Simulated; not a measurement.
# ZnO (P6_3mc): H_O, q = −1

Aim: the structure, spin and electronic states of H_O in ZnO (P6_3mc) with charge −1. The model is a cell of 72 host atoms with 1 O taken out and 1 H put in.

Calculated with an electronic-structure code; plane-wave PAW DFT, r2SCAN and HSE06; relaxation and single points of a defect supercell at fixed charge in a uniform background.

## (1) The structure

The cell holds 72 atoms: 36 Zn, 35 O and 1 H. Cell: a = 9.705 Å, b = 9.705 Å, c = 10.424 Å, α = 90.0°, β = 90.0°, γ = 120.0°. It derives from ZnO (space group P6_3mc). Nearest the centre at fractional (0.556, 0.444, 0.440): H35 at 0.00 Å, Zn62 at 1.97 Å, Zn30 at 1.97 Å, Zn38 at 1.97 Å, Zn33 at 1.98 Å, O60 at 3.21 Å, O64 at 3.21 Å, O28 at 3.21 Å. The cell carries charge −1.

Structure file:

```xyz
72
Lattice="9.7047 0.0000 0.0000 -4.8523 8.4045 0.0000 0.0000 0.0000 10.4244" Properties=species:S:1:pos:R:3 pbc="T T T"
Zn    1.6174    0.9338    2.6083
Zn    0.0000    1.8676    0.0022
O     1.6174    0.9338    4.5862
O     0.0000    1.8676    1.9801
Zn    1.6174    0.9338    7.8205
Zn    0.0000    1.8676    5.2144
O     1.6174    0.9338    9.7984
O     0.0000    1.8676    7.1923
Zn    0.0000    3.7353    2.6083
Zn   -1.6175    4.6692    0.0022
O     0.0000    3.7353    4.5862
O    -1.6175    4.6692    1.9801
Zn    0.0000    3.7353    7.8205
Zn   -1.6175    4.6692    5.2144
O     0.0000    3.7353    9.7984
O    -1.6175    4.6692    7.1923
Zn   -1.6175    6.5369    2.6083
Zn   -3.2349    7.4707    0.0022
O    -1.6175    6.5369    4.5862
O    -3.2349    7.4707    1.9801
Zn   -1.6175    6.5369    7.8205
Zn   -3.2349    7.4707    5.2144
O    -1.6175    6.5369    9.7984
O    -3.2349    7.4707    7.1923
Zn    4.8524    0.9338    2.6083
Zn    3.2349    1.8676    0.0022
O     4.8524    0.9338    4.5862
O     3.2349    1.8676    1.9801
Zn    4.8524    0.9338    7.8205
Zn    3.2349    1.8676    5.2144
O     4.8524    0.9338    9.7984
O     3.2349    1.8676    7.1923
Zn    3.2350    3.7353    2.6083
Zn    1.6174    4.6692    0.0022
H     3.2350    3.7353    4.5862
O     1.6174    4.6692    1.9801
Zn    3.2350    3.7353    7.8205
Zn    1.6174    4.6692    5.2144
O     3.2350    3.7353    9.7984
O     1.6174    4.6692    7.1923
Zn    1.6175    6.5369    2.6083
Zn    0.0000    7.4707    0.0022
O     1.6175    6.5369    4.5862
O     0.0000    7.4707    1.9801
Zn    1.6175    6.5369    7.8205
Zn    0.0000    7.4707    5.2144
O     1.6175    6.5369    9.7984
O     0.0000    7.4707    7.1923
Zn    8.0873    0.9338    2.6083
Zn    6.4698    1.8676    0.0022
O     8.0873    0.9338    4.5862
O     6.4698    1.8676    1.9801
Zn    8.0873    0.9338    7.8205
Zn    6.4698    1.8676    5.2144
O     8.0873    0.9338    9.7984
O     6.4698    1.8676    7.1923
Zn    6.4698    3.7353    2.6083
Zn    4.8523    4.6692    0.0022
O     6.4698    3.7353    4.5862
O     4.8523    4.6692    1.9801
Zn    6.4698    3.7353    7.8205
Zn    4.8523    4.6692    5.2144
O     6.4698    3.7353    9.7984
O     4.8523    4.6692    7.1923
Zn    4.8523    6.5369    2.6083
Zn    3.2349    7.4707    0.0022
O     4.8523    6.5369    4.5862
O     3.2349    7.4707    1.9801
Zn    4.8523    6.5369    7.8205
Zn    3.2349    7.4707    5.2144
O     4.8523    6.5369    9.7984
O     3.2349    7.4707    7.1923
```

Screening for the image-charge correction: ε∞ = (5.30, 5.30, 5.34), ε0 = (10.11, 10.11, 10.97), computed on the host (DFPT, PBEsol).

The cell's shortest repeat is 9.7 Å.

## (2) Geometry, r2SCAN

Each atom starts 0.05 Å or so off its site in a random direction: a symmetric start keeps its symmetry, and would miss off-centre moves and Jahn–Teller distortions. Forces are taken at one point at (¼, ¼, ¼). The cell holds 1 electron more than the neutral one, with a uniform background that keeps it neutral on the whole.

Contents of qm1.relax/input.yaml:

```yaml
crystal:
  lattice:
    - [3.23489536, 0.0, 0.0]
    - [-1.61744768, 2.80150156, 0.0]
    - [0.0, 0.0, 5.21220825]
  atoms:
    - { symbol: Zn, position: [0.666667, 0.333333, 0.500418] }
    - { symbol: Zn, position: [0.333333, 0.666667, 0.000418] }
    - { symbol: O, position: [0.666667, 0.333333, 0.879892] }
    - { symbol: O, position: [0.333333, 0.666667, 0.379892] }
  supercell: [3, 3, 2]
  defects: [{ substitution: { at: 34, symbol: H } }]
total_charge: -1
basis:
  ecutwfc: 500
  xc_grid: 2
hamiltonian:
  xc: r2scan
  pseudopotentials: { kind: paw, paw: { folder: soft_1 } }
kpoints:
  mp_grid: { grid: [1, 1, 1], shift: [0.25, 0.25, 0.25] }
scf:
  occupations: { method: fixed }
  max_iter: 60
output:
  forces: true
  charged_corrections:
    epsilon: [5.3, 5.3, 5.34]
    static_epsilon: [10.11, 10.11, 10.97]
    defect_position: [0.555556, 0.444444, 0.439946]
relax:
  f_tol: 0.02
  max_steps: 60
  random_displacement: { amplitude: 0.05, seed: 538 }
checkpoint:
  write: "../qm1.relax.run"
  compress: false
  write_wavefunctions: true
  write_every: 100000
```

The run is started by

```bash
$ dft run input.yaml --threads 32 --pin off --max-ram 84787MiB --backend cuda --events-out ev --progress --plain --runs-dir out --max-vram 78GiB
```

Numbers of over 12 decimals in the logs are rounded to 6 here.

The log of the run:

```text
[... repeated set-up lines and file paths are left out, and long positions are rounded to six places ...]
Engine: dft, aarch64-unknown-linux-gnu
Pseudopotentials: kind: paw
Pseudopotential: Zn, paw, valence charge 12, recommended cutoff 500 eV (meta_gga), soft_1/Zn.paw
Pseudopotential: O, paw, valence charge 6, recommended cutoff 500 eV (meta_gga), soft_1/O.paw
Pseudopotential: H, paw, valence charge 1, recommended cutoff 500 eV (meta_gga), soft_1/H.paw
Functional definition: r2SCAN
  parameter k0 = 0.174
  parameter k1 = 0.065
  parameter a1 = 4.9479
  exchange = r2scan_x(k0 = k0, k1 = k1, a1 = a1)
  correlation = r2scan_c
[...]
Crystal: 72 atoms, lattice volume = 850.248 Å³
Basis set: ecut = 500 eV, 21561 PW (Γ), exchange–correlation on 144×144×160 points (8 copies of the dense FFT grid, shifted against one another)
Bands: 394, of which v1, the nominal top of the filled ones, is band 322 counted from 1 (321 counted from 0)
Symmetry: 1 space group operations
k-points: 1
Non-local potential: Zn, projectors of the file, l = 0: 2, l = 1: 2, l = 2: 3, l = 3: 1
Non-local potential: O, projectors of the file, l = 0: 2, l = 1: 2, l = 2: 1
Non-local potential: H, projectors of the file, l = 0: 2, l = 1: 1
PAW form: soft (Blöchl's): semilocal exchange-correlation on the pseudo side does not see the compensation charge
PAW frozen core: Zn, regenerated for the run's functional (the file was generated under x = pbe(κ = 0.804, μ = 0.219515), c = pbe(β = 0.066725))
PAW frozen core: O, regenerated for the run's functional (the file was generated under x = pbe(κ = 0.804, μ = 0.219515), c = pbe(β = 0.066725))
PAW one-centre angular grid: Zn, 590 points (default); XC on 160 Gauss nodes
PAW one-centre angular grid: O, 302 points (default); XC on 160 Gauss nodes
PAW one-centre angular grid: H, 302 points (default); XC on 160 Gauss nodes
Initial density: superposition of atomic densities (chi_scale 0.1, normalization cell, long waves kept (reshape's long-wave potential 0.43 eV rms))
Initial wavefunctions: pseudopotential atomic-orbital guess
[...]
Functional: x = r2scan, c = r2scan; τ floored in thin density (d = 2e-4 eV/Å³)
SCF iter   1: F=—  HF=-139667.187092 eV  |Δ(HF+E_count)|=         —  Δρ=1.16e-1  dr2=6.30e1  dr2_τ=1.35e0  Hψ=1440
preconditioner: auto → Resta (q_TF=auto, 2.605 Å⁻¹)  ε∞=5.9  [insulator: Δε(μ)=0.392 eV  Ē_g=14.645 eV  n_scr=242 (ndim 8)  ℏωp=32.3 eV  f_vac=0.000  ε∞_Penn≈5.9]
SCF iter   2: F=—  HF=-139652.991307 eV  |Δ(HF+E_count)|=    1.42e1  Δρ=2.84e-2  dr2=6.16e0  dr2_τ=2.98e-1  Hψ=724
[...]
SCF iter  11: F=-139652.512777 eV  HF=-139652.512777 eV  |Δ(HF+E_count)|=   1.95e-6  Δρ=1.36e-5  dr2=8.17e-7  dr2_τ=4.78e-8  Hψ=1063
SCF 1 converged in 11 iterations: F = -139652.512777 eV  dr2 = 8.17e-7
  greatest PAW one-centre occupation: 0.988 electrons in one spin orbital (limit 2), on the Zn atom at site 29 (counted from 0), in its partial waves of l = 2
relax step   1: F+E_penalty+E_count = -139652.51277680 eV  Δ(F+E_penalty+E_count) = +0.000e0 eV  max|allowed force component| = 1.395e0 eV/Å  Δτ_max = 0.0000 Å  (11 SCF iters, dr2 threshold 1.00e-5 eV, accepted)
[... the SCF cycles and remarks between the steps are left out from here to the last step ...]
relax step   2: F+E_penalty+E_count = -139653.16436686 eV  Δ(F+E_penalty+E_count) = -6.516e-1 eV  max|allowed force component| = 9.373e-1 eV/Å  Δτ_max = 0.0477 Å  (6 SCF iters, dr2 threshold 1.00e-4 eV, accepted)
relax step   3: F+E_penalty+E_count = -139653.64374073 eV  Δ(F+E_penalty+E_count) = -4.794e-1 eV  max|allowed force component| = 1.055e-1 eV/Å  Δτ_max = 0.0590 Å  (6 SCF iters, dr2 threshold 5.49e-5 eV, accepted)
relax step   4: F+E_penalty+E_count = -139653.65159359 eV  Δ(F+E_penalty+E_count) = -7.853e-3 eV  max|allowed force component| = 2.261e-2 eV/Å  Δτ_max = 0.0117 Å  (7 SCF iters, dr2 threshold 6.96e-7 eV, accepted)
[...]
SCF iter   1: F=—  HF=-139653.648643 eV  |Δ(HF+E_count)|=         —  Δρ=5.26e-4  dr2=1.15e-3  dr2_τ=7.71e-3  Hψ=893
[...]
SCF iter   7: F=-139653.652513 eV  HF=-139653.652513 eV  |Δ(HF+E_count)|=   5.86e-8  Δρ=1.18e-6  dr2=7.16e-9  dr2_τ=2.88e-10  Hψ=1329
SCF 5 converged in 7 iterations: F = -139653.652513 eV  dr2 = 7.16e-9
[...]
relax step   5: F+E_penalty+E_count = -139653.65251259 eV  Δ(F+E_penalty+E_count) = -9.190e-4 eV  max|allowed force component| = 1.224e-2 eV/Å  Δτ_max = 0.0051 Å  (7 SCF iters, accepted)
[...]
NSCF: frozen V_eff on 1 k-points
the band table was solved once a step of the walk had ended and its energy, with any forces and stress, was formed, with the checks that follow a solve (1969 applications of the Hamiltonian). They found nothing against the state; [...]
[...]
iter 1 solved again at ethr=1.32e-12 eV; its pass at ethr=3.10e-3 eV (dr2=8.50e-9 eV) is discarded
SCF iter   1: F=—  HF=-139653.652513 eV  |Δ(HF+E_count)|=         —  Δρ=1.18e-6  dr2=7.15e-9  dr2_τ=2.88e-10  Hψ=1419
[...]
SCF iter   2: F=-139653.652513 eV  HF=-139653.652513 eV  |Δ(HF+E_count)|=   2.79e-9  Δρ=6.73e-7  dr2=2.98e-9  dr2_τ=9.04e-11  Hψ=720
SCF 6 converged in 2 iterations: F = -139653.652513 eV  dr2 = 2.98e-9
[...]
NSCF: frozen V_eff on 1 k-points
the band table was solved once a step of the walk had ended and its energy, with any forces and stress, was formed, with the checks that follow a solve (1505 applications of the Hamiltonian). They found nothing against the state; [...]
SCF converged after 2 iterations
Free energy (F): -139653.652513 eV
Harris-Foulkes:  -139653.652513 eV  (|F-HF|=8.44e-10)
Internal energy: -139653.652513 eV  (E = F + TS)
E sigma→0 (E₀):  -139653.652513 eV
Fermi energy:    9.370960 eV
--- Per-component energies (eV) ---
  E_band       = 820.508121
  E_kinetic    = 11199.857464
  E_local      = -80095.788958  (includes V_loc(G=0)·N_el)
  E_nonlocal   = 31756.704050
  E_hartree    = 30234.013878
  E_xc         = -4993.547848
  E_vxc        = -5411.675937  (∫ρ·V_xc dr)
  E_paw        = -74837.488945  (= ΣΔE_a)
  E_vpaw       = -17414.683239  (= ΣTr[D̂ρ^β])
  E_aug_tail   = 0.011531  (compensation charges beyond the density's cutoff)
  E_vtau       = 318.056469  (kinetic-family band-sum trace: ∫τ·v_τ [+ j·A + Jᵃ·Aᵃ] dr)
  E_ewald      = -52909.721537
  E_core_change = -7.692147  (= ΣΔE_core)
  E_smearing   = -0.000000  (= −TS)
  E_closure    = 0.000000  (closes the sum)
  E_deformation_potential = -14.049221  (in the stress; not in F)
  Σ components = -139653.652513   (vs F -139653.652513, Δ=0.00e0)
--- Forces (eV/Å), atoms counted from 1 ---
  atom   1  Zn    -0.00105713     0.00046804    -0.00218623
  atom   2  Zn     0.00093163    -0.00081047    -0.00175936
  [... 4 atoms left out ...]
  [... 66 more lines of this table ...]
  max |Σ_I F_I| component: 1.29e-2 eV/Å
--- Charged-cell corrections in eV (Makov–Payne, q = -1.000 e, ε = [10.110, 10.110, 10.970]) ---
  F (periodic)     = -139653.652513  (uncorrected; the corrections below are reported, never added to it)
  E_corr1          = +0.208502  (monopole, q²α_M/2ε̄L, of the cell on which ε is isotropic)
  F Makov-Payne    = -139653.444010  (F + E_corr1; no measured alignment; for a localised charge, not one spread in a band: unchecked)
  no potential alignment in this run, which stands beside a crystal: run the host's input off dft write-host-input, and read the two finished runs by dft place-levels (neither reads a slab, a wire or a sheet, whose cell leaves a vacuum)
--- Band table (eV) ---
  k-point 0: bands = ["-12.1490", "-12.0274", "-12.0244", "-11.9815", "-11.8752", "-11.8593", "-11.7750", "-11.7570", "-11.7074", [... rest cut ...]
--- Relaxed structure (5 steps of the walk, 5 accepted, 0 SCFs on fresh bases) ---
  F+E_penalty+E_count = -139653.65251259 eV   max|allowed force component| = 1.224e-2 eV/Å
  atoms:
    - { symbol: Zn, position: [0.219310, 0.108284, 0.249657] }
    - { symbol: Zn, position: [0.111312, 0.220899, -0.000725] }
    [... 4 atoms left out ...]
  [... 66 more lines of this table ...]
```

Elapsed: 6.2 s, on 1 × NVIDIA GB200 with 32 threads of Arm Neoverse V2, shared host; peak memory 1.7 GiB.

Relaxation path:

```tsv
step	energy less that of the first step (eV)	largest force component (eV/Å)
1	0.0000	1.3946
2	-0.6516	0.9373
3	-1.1310	0.1055
4	-1.1388	0.0226
5	-1.1397	0.0122
```

The atoms that moved most (Å, from the sites as typed, ahead of the random displacement, the mean shift of all atoms taken out):

```tsv
atom	dx	dy	dz	length
O60	-0.036	-0.018	0.043	0.059
Zn38	-0.036	0.039	0.025	0.059
O32	0.003	0.028	-0.047	0.055
Zn37	0.003	-0.003	0.049	0.049
O36	0.012	-0.008	0.046	0.048
Zn62	0.014	0.039	0.024	0.048
O39	0.001	-0.012	0.036	0.038
Zn33	-0.015	-0.026	-0.022	0.038
```

The largest force component ends at 0.0122 eV/Å, within the tolerance of 0.02 eV/Å. The energy fell by 1.14 eV, counted from the randomly displaced start.

Neighbours of H35 at the end:

```tsv
atom	distance (Å)
Zn30	1.966
Zn33	2.003
Zn62	2.014
Zn38	2.033
O32	3.141
O60	3.154
O36	3.167
O28	3.176
O40	3.184
O64	3.190
O27	3.194
O59	3.199
O3	3.202
O11	3.205
O43	3.229
O67	3.232
```

## (3) Single point

The relaxed structure is kept and the sampling changed to a 2×2×2 shifted mesh. This run also reports how far each state near the gap is spread.

The sampling is now a 2×2×2 shifted mesh.

Contents of qm1.semi/input.yaml:

```yaml
crystal:
  checkpoint: "../qm1.relax.run"
  host: checkpoint
total_charge: -1
basis:
  ecutwfc: 500
  xc_grid: 2
hamiltonian:
  xc: r2scan
  pseudopotentials: { kind: paw, paw: { folder: soft_1 } }
kpoints:
  mp_grid: { grid: [2, 2, 2], shift: [0.5, 0.5, 0.5] }
scf:
  occupations: { method: fixed }
  max_iter: 60
output:
  forces: true
  charged_corrections:
    epsilon: [5.3, 5.3, 5.34]
    static_epsilon: [10.11, 10.11, 10.97]
    defect_position: [0.555556, 0.444444, 0.439946]
  eigenvalues: true
  eigenstates: { localisation: true }
checkpoint:
  read: "../qm1.relax.run"
  write: "../qm1.semi.run"
  compress: false
  write_wavefunctions: false
  write_every: 100000
```

The log of the run:

```text
[...]
crystal.checkpoint: the structure is that of <dir>, a `relax` run, at its step 5: its result, under r2scan at a charge of -1 e; 72 atoms read, 0 with a starting moment; crystal.structure_sha256 for this input is
[...]
device memory: the entry about to start is reckoned to put 14.9 GiB on a device that reports 166.3 GiB free (of which the cap on the GPU budget leaves the run 78.0 GiB)
GPU FFT provider: cuFFT
GPU libraries: cuBLAS 13.8.1, cuFFT 12.4.0, cuSOLVER 12.3.2
GPU matrix products: emulated (plane waves: as basis.precision tells), large ones in fixed point in workspaces of 1.00 GiB
Crystal: 72 atoms, lattice volume = 850.248 Å³
Basis set: ecut = 500 eV, 21561 PW (Γ), exchange–correlation on 144×144×160 points (8 copies of the dense FFT grid, shifted against one another)
Bands: 394, of which v1, the nominal top of the filled ones, is band 322 counted from 1 (321 counted from 0)
Symmetry: 1 space group operations
[...]
k-points: 4 of 8 (time reversal used)
[...]
Stability of the state it starts from, as read at its close in the unpolarized treatment: not read negative (Ritz values of 1 − χ₀K, real part plus size of imaginary part, from 1.0 to 1.1, by its mixing steps under no symmetry)
[...]
GPU buffer pool allocated for 414720 grid points (all kernels)
GPU transforms: local potential and band sums: pruned to the plane-wave sphere, on 72×72×80
[...]
SCF iter   9: F=-139653.654186 eV  HF=-139653.654186 eV  |Δ(HF+E_count)|=   2.27e-9  Δρ=2.21e-6  dr2=2.64e-8  dr2_τ=1.63e-9  Hψ=10121
SCF 1 converged in 9 iterations: F = -139653.654186 eV  dr2 = 2.64e-8
[...]
SCF converged after 9 iterations
Free energy (F): -139653.654186 eV
[...]
Internal energy: -139653.654186 eV  (E = F + TS)
E sigma→0 (E₀):  -139653.654186 eV
Fermi energy:    9.375698 eV
[...]
--- Forces (eV/Å), atoms counted from 1 ---
  atom   1  Zn    -0.03972840    -0.00506848    -0.08689437
  atom   2  Zn    -0.00287944     0.00978896    -0.02476138
  [... 4 atoms left out ...]
  [... 66 more lines of this table ...]
  max |Σ_I F_I| component: 1.34e-2 eV/Å
[...]
F Makov-Payne    = n/a  (the rows are of the electrons' constant alone; dft place-levels tells what screens the charge)
[...]
--- Band table (eV) ---
[...]
```

It took 3.8 s on 1 × NVIDIA GB200 with 32 threads; peak memory 1.6 GiB.

Reading the cycles: dr2 is the Hartree energy of the density residual (eV), the measure of convergence; HF is the Harris–Foulkes estimate of the energy, which meets the free energy F at convergence.

Under r2SCAN at a 2×2×2 shifted mesh the largest force component on this structure is 0.13 eV/Å, so it isn't at rest in these settings.

States next to the filling edge at the first k-point, on the run's own zero (eigenstates.tsv). The participation number counts the atoms that a state is spread over, of 72; bands count from 0.

```tsv
spin	band	energy (eV)	occupation	participation	largest share on	share
both	316	6.414	2.00	52.0	O47	0.04
both	317	6.433	2.00	49.6	O44	0.03
both	318	6.449	2.00	49.9	O63	0.04
both	319	6.566	2.00	54.4	O55	0.03
both	320	6.654	2.00	50.2	O23	0.04
both	321	9.364	2.00	66.2	Zn62	0.03
both	322	10.078	0.00	48.6	Zn38	0.06
both	323	10.113	0.00	47.5	H35	0.05
both	324	10.658	0.00	55.4	H35	0.04
both	325	10.737	0.00	37.3	H35	0.08
both	326	11.025	0.00	47.6	Zn38	0.06
```

Under r2SCAN at the first k-point of a 2×2×2 shifted mesh, the highest filled state is spread over 66 of 72 atoms, and the lowest empty one, 0.71 eV above it, is spread over 49 of 72 atoms.

(Continued in part 2 of 2.)

[Logs are printed without paths, hosts, clocks, repeated set-up lines and the standing remarks that a program may print on its own settings, such as how far it seeks lower states.]

[Hosts, paths, dates, database ids (printed as entryN), source tags and the programs' standing remarks are cut or masked in the printed files.]

[A defect's name tells the site on which it was built; relaxed atoms can leave that site.]

[For some hosts the program warned that the k-mesh of the response run may be too coarse for force constants and the static dielectric constant; such warnings are not shown here.]
